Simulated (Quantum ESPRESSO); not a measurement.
Computed results, one entry a study.

```json
{"subject": "MnAu4: energy against a fixed spin moment", "lattice_ang": [[-3.2653, 3.2653, 2.0011], [3.2653, -3.2653, 2.0011], [3.2653, 3.2653, -2.0011]], "atoms": [["Mn", 0.0, 0.0, 0.0], ["Au", 0.6015, 0.7954, 0.3969], ["Au", 0.7954, 0.3985, 0.1938], ["Au", 0.2046, 0.6015, 0.8062], ["Au", 0.3985, 0.2046, 0.6031]], "method": "PBEsol; plane waves with GBRV 1.5 PBEsol potentials, no spin-orbit coupling (and 1 further level or step)", "program": "Quantum ESPRESSO 7.5", "settings_of_one_run": "GBRV 1.5 PBEsol, potential files Mn: mn_pbesol_v1.5.uspp.F.UPF, Au: au_pbesol_v1.uspp.F.UPF, cutoff 544.23 eV, 8×8×8 k-mesh, 41 bands, fermi-dirac occupations, smearing width 0.1 eV, collinear spin, SCF threshold 1.00e-8, starting moments 3.5 0 0 0 0 μB", "cost": "13 runs, 40 min in all on 4 MPI ranks of Arm Neoverse V1, shared host (the runs of this entry)", "notes": "The run is spin-polarised, with a total moment of 4.16 μB a cell (absolute 4.49). The cell holds one seeded atom, so opposed orders, which may lie lower, cannot form in it.", "results": {"moment_of_the_free_run": "4.16 μB a cell", "energy_at_zero_total_moment": "2054 meV a cell over the lowest", "delta_e_delta_m2_from_the_lowest_point_to_4p49_and_to_3p93_mu_b": "296 and 289 meV/μB²"}}
```

[Logs and program files are shortened in this print: banners, set-up blocks, solver, clock and traceback lines can be left out without a mark of their own.]

[Logs are printed without paths, hosts, clocks, repeated set-up lines and the standing remarks that a program may print on its own settings, such as how far it seeks lower states.]

[Hosts, paths, dates, database ids (printed as entryN), source tags and the programs' standing remarks are cut or masked in the printed files.]

[Where a cell is said to come from a database of computed structures, the database is the Materials Project.]
